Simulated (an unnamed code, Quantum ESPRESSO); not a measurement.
# BaF2 (Frankdicksonite): Raman and infrared activity, part 2 of 3

Aim: Raman and infrared lines of BaF2 (Frankdicksonite).

Quantum ESPRESSO 8.0 development, patched; DFT LDA, scalar-relativistic, plane waves, PseudoDojo norm-conserving pseudopotentials.

So far. Step 2 (A probe with smearing): A gap of 6.5 eV opens on this mesh, so the crystal is taken as an insulator; the start stands at -4.2 GPa. Step 4 (Ground state): The cell stands at -0.008 GPa, close enough for phonons. The relaxed cell has a = 6.060 Å (conventional setting).

### Step 5. Linear response at Γ

At q = 0 one unit cell holds all displacements; symmetry groups them into irreducible representations that are solved one by one. The response to a field gives ε∞ and the Born charges, which polar modes need. Third-order response adds the Raman tensors.

Input file ph.in:

```
phonons
 &inputph
    prefix='x',
    outdir='./tmp',
    fildyn='g.dyn',
    tr2_ph=1.0d-18,
    epsil=.true.,
    lraman=.true.,
    elop=.true.,
 /
0.000000000000 0.000000000000 0.000000000000
```

On the command line:

```console
$ OMP_NUM_THREADS=1 mpirun -n 4 ph.x -nk 4 -in ph.in > ph.out
```

Output:

```text
[banners, grids, parts of the stress and lines that vanish by symmetry left out]
[banner, memory and clock lines left out]
Program PHONON v.8.0dev

[...]
(   1q-points):
[...]
Exchange-correlation= PW
                           (   1   4   0   0   0   0   0)
[...]
kinetic-energy cut-off    =      84.0000  Ry
     charge density cut-off    =     336.0000  Ry
     convergence threshold     =      1.0E-18
[...]
Exchange-correlation= PW
                           (   1   4   0   0   0   0   0)
[...]
q = (   0.0000000   0.0000000   0.0000000 )
     49 Sym.Ops. (with q -> -q+G )
     G cutoff =  558.0631  (  39189 G-vectors)     FFT grid: ( 48, 48, 48)
     number of k points=    29
[...]
Mode symmetry, O_h (m-3m)  point group:
[...]
Dielectric constant
[...]
End of electric fields calculation
          Dielectric constant in cartesian axis
          (       2.449199227      -0.000000000      -0.000000000 )
          (      -0.000000000       2.449199227      -0.000000000 )
          (      -0.000000000       0.000000000       2.449199227 )
          Effective charges (d Force / dE) in cartesian axis without acoustic sum rule applied (asr)
           atom    1  Ba    Mean Z*:        2.61765
      Ex  (        2.61765        0.00000        0.00000 )
      Ey  (        0.00000        2.61765        0.00000 )
      Ez  (        0.00000       -0.00000        2.61765 )
           atom    2  F     Mean Z*:       -1.30876
      Ex  (       -1.30876        0.00000        0.00000 )
      Ey  (        0.00000       -1.30876       -0.00000 )
      Ez  (        0.00000       -0.00000       -1.30876 )
           atom    3  F     Mean Z*:       -1.30876
      Ex  (       -1.30876        0.00000        0.00000 )
      Ey  (        0.00000       -1.30876       -0.00000 )
      Ez  (        0.00000       -0.00000       -1.30876 )
          Effective charges Sum: Mean:        0.00013
[...]
Effective charges (d Force / dE) in cartesian axis with asr applied:
           atom    1  Ba    Mean Z*:        2.61761
[...]
atom    2  F     Mean Z*:       -1.30880
[...]
atom    3  F     Mean Z*:       -1.30880
[...]
Dielectric constant from finite-differences
          (       2.449190594       0.000000000       0.000000000 )
          (      -0.000000000       2.449190594       0.000000000 )
          (       0.000000000       0.000000000       2.449190594 )
[...]
(      -0.000000000       0.000000000      -0.000000000 )
          (      -0.000000000       0.000000000      -0.000000000 )
          (       0.000000000       0.000000000       0.000000000 )
          (       0.000000000      -0.000000000       0.000000000 )
          (       0.000000000      -0.000000000       0.000000000 )
          (       0.000000000      -0.000000000       0.000000000 )
          (       0.000000000      -0.000000000       0.000000000 )
          (       0.000000000      -0.000000000      -0.000000000 )
[...]
(       0.000000000       0.000000000      -0.000000000 )
          (       0.119603654      -0.000000000      -0.000000000 )
          (       0.000000000       0.119603654      -0.000000000 )
          (       0.119603654       0.000000000      -0.000000000 )
          (      -0.000000000      -0.000000000       0.000000000 )
[...]
Representation #   1 modes #   1   2   3
[...]
End of self-consistent calculation
     Convergence has been achieved
     Representation #   2 modes #   4   5   6
[...]
End of self-consistent calculation
     Convergence has been achieved
     Representation #   3 modes #   7   8   9
[...]
End of self-consistent calculation
     Convergence has been achieved
[...]
Dielectric constant in cartesian axis
          (       2.449199227      -0.000000000      -0.000000000 )
          (      -0.000000000       2.449199227      -0.000000000 )
          (      -0.000000000       0.000000000       2.449199227 )
          Effective charges (d Force / dE) in cartesian axis without acoustic sum rule applied (asr)
           atom    1  Ba    Mean Z*:        2.61765
      Ex  (        2.61765        0.00000        0.00000 )
      Ey  (        0.00000        2.61765        0.00000 )
      Ez  (        0.00000       -0.00000        2.61765 )
           atom    2  F     Mean Z*:       -1.30876
      Ex  (       -1.30876        0.00000        0.00000 )
      Ey  (        0.00000       -1.30876       -0.00000 )
      Ez  (        0.00000       -0.00000       -1.30876 )
           atom    3  F     Mean Z*:       -1.30876
      Ex  (       -1.30876        0.00000        0.00000 )
      Ey  (        0.00000       -1.30876       -0.00000 )
      Ez  (        0.00000       -0.00000       -1.30876 )
          Effective charges Sum: Mean:        0.00013
[...]
Effective charges (d Force / dE) in cartesian axis with asr applied:
           atom    1  Ba    Mean Z*:        2.61761
[...]
atom    2  F     Mean Z*:       -1.30880
[...]
atom    3  F     Mean Z*:       -1.30880
[...]
q = (    0.000000000   0.000000000   0.000000000 )
[...]
freq (    1) =      -0.033256 [THz] =      -1.109297 [cm-1]
     freq (    2) =      -0.033256 [THz] =      -1.109297 [cm-1]
     freq (    3) =      -0.033256 [THz] =      -1.109297 [cm-1]
     freq (    4) =       6.061262 [THz] =     202.181923 [cm-1]
     freq (    5) =       6.061262 [THz] =     202.181923 [cm-1]
     freq (    6) =       6.061262 [THz] =     202.181923 [cm-1]
     freq (    7) =       7.757519 [THz] =     258.762969 [cm-1]
     freq (    8) =       7.757519 [THz] =     258.762969 [cm-1]
     freq (    9) =       7.757519 [THz] =     258.762969 [cm-1]
[...]
Mode symmetry, O_h (m-3m)  point group:
     freq (   1-   3) =         -1.1  [cm-1]   --> T_1u G_15  G_4- I
     freq (   4-   6) =        202.2  [cm-1]   --> T_1u G_15  G_4- I
     freq (   7-   9) =        258.8  [cm-1]   --> T_2g G_25' G_5+ R
```

This step gave:

```
miss of the charge sum rule                                       : 1.30e-4 e
largest acoustic frequency at the zone centre before the sum rule : -1.11 cm⁻¹
highest optical zone-centre mode (no LO-TO term)                  : 258.8 cm⁻¹
lowest optical zone-centre mode                                   : 202.2 cm⁻¹
mean high-frequency dielectric constant                           : 2.449
largest Born charge in size (third of the trace)                  : 2.618 e
```

Born charge (rows field, columns displacement), before the sum rule (e), principal values of the symmetric part by kind of site:

```
atom  atoms with these values    low  middle   high   mean
 Ba1                        1   2.62    2.62   2.62   2.62
  F2                        2  -1.31   -1.31  -1.31  -1.31
```

In full for F2:

```
-1.31  0.00  0.00
 0.00 -1.31  0.00
 0.00  0.00 -1.31
```

High-frequency dielectric tensor:

```
2.45 0.00 0.00
0.00 2.45 0.00
0.00 0.00 2.45
```

The acoustic modes at Γ come out as far as 1.1 cm⁻¹ from zero, where they should vanish, a small numerical error; the Born charges miss their sum rule by 1.3e-4 e, which is good.

### Step 6. Zone-centre analysis

A rigid shift of the crystal must cost nothing, but grids and finite bases break this; the acoustic sum rule is imposed before the matrix is diagonalised again. With Born charges the intensities follow, and the static dielectric tensor.

Input file dynmat.in:

```
 &input
    fildyn='g.dyn',
    asr='simple',
    fileig='dynmat.eig',
    lperm=.true.,
 /
```

On the command line:

```console
$ dynmat.x -in dynmat.in > dynmat.out
```

Output:

```text
[banner, memory and clock lines left out]
Program DYNMAT v.8.0dev

     Reading Dynamical Matrix from file g.dyn
     ...Force constants read
     ...epsilon and Z* read
     ...Raman cross sections read
     A direction for q was not specified:TO-LO splitting will be absent

     Polarizability (A^3 units)
     multiply by 0.674279 for Clausius-Mossotti correction (not under assume_isolated = 'mt')
         6.415969   -0.000000   -0.000000
        -0.000000    6.415969    0.000000
        -0.000000   -0.000000    6.415969

     IR activities are in (D/A)^2/amu units
     Raman activities are in A^4/amu units
     multiply Raman by 0.206708 for Clausius-Mossotti correction (not under assume_isolated = 'mt')

# mode   [cm-1]    [THz]      IR          Raman   depol.fact
    1     -0.00   -0.0000    0.0000         0.0000    0.3629
    2      0.00    0.0000    0.0000         0.0000    0.5029
    3      0.00    0.0000    0.0000         0.0000    0.7497
    4    202.19    6.0616    5.3115         0.0000    0.6799
    5    202.19    6.0616    5.3115         0.0000    0.6757
    6    202.19    6.0616    5.3115         0.0000    0.5400
    7    258.77    7.7579    0.0000         2.2135    0.7500
    8    258.77    7.7579    0.0000         2.2135    0.7500
    9    258.77    7.7579    0.0000         2.2135    0.7500

Electronic dielectric permittivity tensor (relative, adimensional)
         2.449199   -0.000000   -0.000000
        -0.000000    2.449199    0.000000
        -0.000000   -0.000000    2.449199

 ... with zone-center polar mode contributions
         7.429879   -0.000000    0.000000
        -0.000000    7.429879   -0.000000
         0.000000   -0.000000    7.429879

)
 **************************************************************************
```

Numbers from this step:

```yaml
mean_static_dielectric_constant: 7.430
```

Unit eigenvectors of the mass-weighted matrix after the sum rule; no LO-TO term. The modes at Γ (shares of kinetic energy by element, %):

```
mode  frequency (cm⁻¹)  symmetry  Ba %  F %
   1               0.0  acoustic    78   22
   2               0.0  acoustic    78   22
   3               0.0  acoustic    78   22
   4             202.2       T1u    22   78
   5             202.2       T1u    22   78
   6             202.2       T1u    22   78
   7             258.8       T2g     0  100
   8             258.8       T2g     0  100
   9             258.8       T2g     0  100
```

Displacements in mode 4 (202.2 cm⁻¹), the largest set to 1:
```
Ba1 -0.28  0.22  0.14
F2   1.00 -0.79 -0.52
F3   1.00 -0.79 -0.52
```

Displacements in mode 8 (258.8 cm⁻¹), the largest set to 1:
```
Ba1  0.00  0.00  0.00
F2  -0.98  1.00  0.00
F3   0.98 -1.00  0.00
```

Degenerate modes summed, no LO-TO term. Lines of the infrared spectrum (strongest = 100):

```
position (cm⁻¹)  lines merged  label  IR intensity, relative
            202             3    T1u                     100
            259             3    T2g                     0.0
```

Degenerate modes summed. Raman lines, with heights relative to the strongest:

```
position (cm⁻¹)  lines merged  label  Raman activity, relative
            202             3    T1u                       0.0
            259             3    T2g                       100
```

Static dielectric tensor (ions relaxed, fixed cell):

```
7.43 0.00 0.00
0.00 7.43 0.00
0.00 0.00 7.43
```

The rule moves no optical mode by more than 0.1 cm⁻¹.

### Step 7. Sum rules set otherwise (asr crystal)

The rule can be imposed in more than one way; the choices should agree where the raw error is small.

Input file dynmat.in:

```
 &input
    fildyn='g.dyn',
    asr='crystal',
    fileig='dynmat.eig',
    lperm=.true.,
 /
```

On the command line:

```console
$ dynmat.x -in dynmat.in > dynmat.out
```

Output:

```text
[banner, memory and clock lines left out]
Program DYNMAT v.8.0dev

     Reading Dynamical Matrix from file g.dyn
     ...Force constants read
     ...epsilon and Z* read
     ...Raman cross sections read
     Acoustic Sum Rule: || Z*(ASR) - Z*(orig)|| =    1.322925E-04
     Acoustic Sum Rule: ||dyn(ASR) - dyn(orig)||=    1.524048E-05
     A direction for q was not specified:TO-LO splitting will be absent

     Polarizability (A^3 units)
     multiply by 0.674279 for Clausius-Mossotti correction (not under assume_isolated = 'mt')
         6.415969   -0.000000   -0.000000
        -0.000000    6.415969    0.000000
        -0.000000   -0.000000    6.415969

     IR activities are in (D/A)^2/amu units
     Raman activities are in A^4/amu units
     multiply Raman by 0.206708 for Clausius-Mossotti correction (not under assume_isolated = 'mt')

# mode   [cm-1]    [THz]      IR          Raman   depol.fact
    1     -0.00   -0.0000    0.0000         0.0000    0.5543
    2     -0.00   -0.0000    0.0000         0.0000    0.4466
    3      0.00    0.0000    0.0000         0.0000    0.6173
    4    202.19    6.0616    5.3115         0.0000    0.7393
    5    202.19    6.0616    5.3115         0.0000    0.5327
    6    202.19    6.0616    5.3115         0.0000    0.5727
    7    258.76    7.7575    0.0000         2.2135    0.7500
    8    258.76    7.7575    0.0000         2.2135    0.7500
    9    258.76    7.7575    0.0000         2.2135    0.7500

Electronic dielectric permittivity tensor (relative, adimensional)
         2.449199   -0.000000   -0.000000
        -0.000000    2.449199    0.000000
        -0.000000   -0.000000    2.449199

 ... with zone-center polar mode contributions
         7.429950    0.000000   -0.000000
        -0.000000    7.429950   -0.000000
        -0.000000   -0.000000    7.429950
```

Read from the output:

```yaml
mean_static_dielectric_constant: 7.43
```

Zone-centre frequencies as printed; negative means imaginary. Modes:

```
mode  frequency (cm⁻¹)
   1                 0
   2                 0
   3                 0
   4             202.2
   5             202.2
   6             202.2
   7             258.8
   8             258.8
   9             258.8
```

Against the first rule no mode moves by more than 0.1 cm⁻¹.

### Step 8. Sum rules set otherwise: a sum rule for molecules or wires on a crystal

This rule also removes rotations, which suits wires and not a crystal; it is tried to see the harm.

Input file dynmat.in:

```
 &input
    fildyn='g.dyn',
    asr='one-dim',
    fileig='dynmat.eig',
    lperm=.true.,
 /
```

On the command line:

```console
$ dynmat.x -in dynmat.in > dynmat.out
```

Output:

```text
[banner, memory and clock lines left out]
Program DYNMAT v.8.0dev

     Reading Dynamical Matrix from file g.dyn
     ...Force constants read
     ...epsilon and Z* read
     ...Raman cross sections read
asr rotation axis in 1D system=    3
     For the rotational sum rules    1 atoms are taken in another cell, next to their neighbours
     Acoustic Sum Rule: || Z*(ASR) - Z*(orig)|| =    1.322925E-04
     Acoustic Sum Rule: ||dyn(ASR) - dyn(orig)||=    9.628147E-02
     Message from routine dynmat:
     WARNING: the charges keep any dipole. Ignore the strengths of the modes set to zero; with q typed a rigid rotation may get a frequency
     A direction for q was not specified:TO-LO splitting will be absent

     Polarizability (A^3 units)
     multiply by 0.674279 for Clausius-Mossotti correction (not under assume_isolated = 'mt')
         6.415969   -0.000000   -0.000000
        -0.000000    6.415969    0.000000
        -0.000000   -0.000000    6.415969

     IR activities are in (D/A)^2/amu units
     Raman activities are in A^4/amu units
     multiply Raman by 0.206708 for Clausius-Mossotti correction (not under assume_isolated = 'mt')

# mode   [cm-1]    [THz]      IR          Raman   depol.fact
    1     -0.00   -0.0000    0.0000         2.0949    0.7500
    2      0.00    0.0000    0.0000         0.0855    0.7500
    3      0.00    0.0000    0.0000         0.0330    0.7500
    4      0.00    0.0000    0.0000         0.0002    0.7500
    5    202.19    6.0616    5.3115         0.0000    0.7500
    6    202.19    6.0616    5.3115         0.0000    0.7500
    7    202.19    6.0616    5.3115         0.0000    0.7500
    8    258.76    7.7575    0.0000         2.2135    0.7500
    9    258.76    7.7575    0.0000         2.2135    0.7500

Electronic dielectric permittivity tensor (relative, adimensional)
         2.449199   -0.000000   -0.000000
        -0.000000    2.449199    0.000000
        -0.000000   -0.000000    2.449199

 ... with zone-center polar mode contributions
         7.429950   -0.000000    0.000000
        -0.000000    7.429950   -0.000000
         0.000000   -0.000000    7.429950
```

The program raised no error, yet the settings are not those of a careful run.

The fault: a sum rule for molecules or wires on a crystal; 1 optical mode is projected out to zero frequency, as if it were a rotation.

For a crystal the rule has to be 'simple' or 'crystal'.

Zone-centre frequencies as printed; negative means imaginary. Modes:

```
mode  frequency (cm⁻¹)
   1                 0
   2                 0
   3                 0
   4                 0
   5             202.2
   6             202.2
   7             202.2
   8             258.8
   9             258.8
```

### Step 9. The LO-TO splitting (1 0 0)

A longitudinal polar mode sets up a macroscopic field that stiffens it; the term hangs on the direction from which q goes to zero.

Input file dynmat.in:

```
 &input
    fildyn='g.dyn',
    asr='simple',
    fileig='dynmat.eig',
    q(1)=1.0,
    q(2)=0.0,
    q(3)=0.0,
 /
```

On the command line:

```console
$ dynmat.x -in dynmat.in > dynmat.out
```

Output:

```text
[banner, memory and clock lines left out]
Program DYNMAT v.8.0dev

     Reading Dynamical Matrix from file g.dyn
     ...Force constants read
     ...epsilon and Z* read
     ...Raman cross sections read

     Polarizability (A^3 units)
     multiply by 0.674279 for Clausius-Mossotti correction (not under assume_isolated = 'mt')
         6.415969   -0.000000   -0.000000
        -0.000000    6.415969    0.000000
        -0.000000   -0.000000    6.415969

     IR activities are in (D/A)^2/amu units
     Raman activities are in A^4/amu units
     multiply Raman by 0.206708 for Clausius-Mossotti correction (not under assume_isolated = 'mt')

# mode   [cm-1]    [THz]      IR          Raman   depol.fact
    1     -0.00   -0.0000    0.0000         0.0000    0.4844
    2     -0.00   -0.0000    0.0000         0.0000    0.3697
    3      0.00    0.0000    0.0000         0.0000    0.6450
    4    202.19    6.0616    5.3115         0.0000    0.5905
    5    202.19    6.0616    5.3115         0.0000    0.4204
    6    258.77    7.7579    0.0000         2.2135    0.7500
    7    258.77    7.7579    0.0000         2.2135    0.7500
    8    258.77    7.7579    0.0000         2.2135    0.7500
    9    352.17   10.5577    5.3115         0.0000    0.4047

[end of the log left out, with the tail of the file of modes that dynmat.x writes under the same name]
```

Numbers from this step:

```
highest mode moved by the LO-TO term : 352.2 cm⁻¹
```

Zone-centre frequencies as printed; negative means imaginary. Modes:

```
mode  frequency (cm⁻¹)
   1                 0
   2                 0
   3                 0
   4             202.2
   5             202.2
   6             258.8
   7             258.8
   8             258.8
   9             352.2
```

The field moves one mode, from 202 to 352 cm⁻¹; the others stay.

[end of part 2 of 3]

[Host names and launcher messages were left out of these logs when they were recorded.]

[Logs are printed without paths, hosts, clocks, repeated set-up lines and the standing remarks that a program may print on its own settings, such as how far it seeks lower states.]

[Hosts, paths, dates, database ids (printed as entryN), source tags and the programs' standing remarks are cut or masked in the printed files.]
